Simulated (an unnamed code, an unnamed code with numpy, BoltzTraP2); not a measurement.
# AlN: Seebeck coefficient, 300 K against p-type doping, fitted and tested on a withheld row

The database entry behind the starting cell differs from later determinations by our own check (inner coordinate u about 0.002 short), so it need not match the best structure at ambient conditions.

System: AlN, 2 Al and 2 N in the cell, space group P6_3mc. Cell as run: a = 3.113, b = 3.113, c = 4.981 Å, angles 90.0, 90.0, 120.0°, 4 atoms. From the study “AlN: band edges, effective masses and transport”.

Method: DFT LDA, scalar-relativistic, plane waves, PAW (unnamed code). Settings shared by all rows: cutoff 420 eV, Gaussian occupations. Semilocal functionals usually give gaps that are too small, and light masses that are too light along with them. The cell is held at the given size, where this functional leaves a pressure of -4.7 GPa; gaps, masses and elastic constants belong to that cell.

Boltzmann transport in rigid bands with a constant relaxation time, without phonon drag. Mean of the diagonal.

Computed values, one withheld:

```
p-type doping (cm⁻³)  Seebeck coefficient, 300 K (μV/K)
            1.000e17                                  ?
            1.000e18                              569.9
            3.000e18                              475.5
            1.000e19                              372.7
            3.000e19                              280.9
            1.000e20                              187.0
            3.000e20                              115.8
            1.000e21                               72.3
```

Fit the rows given and predict the Seebeck coefficient, 300 K at p-type doping = 1.000e17 cm⁻³.

**Law.** For a non-degenerate semiconductor the Seebeck coefficient moves by (k/e) ln 10 = 198 μV/K for each decade of carriers, a straight line in log10 n. Only rows with |S| over 200 μV/K (a picked bound, near the onset of degeneracy) and past any maximum of |S| are used. In symbols, S = c0 + c1 log10 n, with Seebeck coefficient, 300 K in μV/K.

**Fit.** Least squares on 4 rows: the means are 18.7385 for log10 n and 424.75 for the value; the sums about the means are Sxx = 1.22753 and Sxy = -240.309. So c1 = Sxy/Sxx = -195.766 and c0 = 424.75 − c1 × 18.7385 = 4093.12.

```
p-type doping (cm⁻³)  log10 n  computed     fit  computed − fit
            1.000e18       18     569.9  569.33            0.57
            3.000e18   18.477     475.5  475.95           -0.45
            1.000e19       19     372.7  373.57           -0.87
            3.000e19   19.477     280.9  280.19            0.71
```

The slope is -196 μV/K a decade, 99 % of the non-degenerate 198.

**Prediction.** At p-type doping = 1.000e17 cm⁻³, log10 n = 17, so the law predicts 765.10 μV/K. The computed value is 768.2 μV/K, 3.10 above the prediction (0.4 % of it). The row lies beyond the fitted rows, so this is an extrapolation. The miss is 4.6 times the rms residual of the fit, 0.67.

Measured cost of this study's runs, whether or not they are used above (unnamed code, LDA, AlN, 4 atoms, cutoff 420 eV), all on 4 threads of Arm Neoverse V1, shared host:

| run | k-mesh | dense mesh | runs | wall time |
| --- | --- | --- | --- | --- |
| SCF | 6×6×4 | – | 1 | 0.43 s |
| relaxation of atoms | 9×9×6 | – | 1 | 3.3 s |
| SCF, dense-mesh levels and bands, from a saved state | 9×9×6 | 24×24×12 | 1 | 5.9 s |
| SCF and states at listed k-points, from a saved state | 9×9×6 | – | 2 | 1.2 to 3.4 s each |

[Launcher and loader lines and one remark on files are left out of these logs.]

[Logs are printed without paths, hosts, clocks, repeated set-up lines and the standing remarks that a program may print on its own settings, such as how far it seeks lower states.]

[Hosts, paths, dates, database ids (printed as entryN), source tags and the programs' standing remarks are cut or masked in the printed files.]
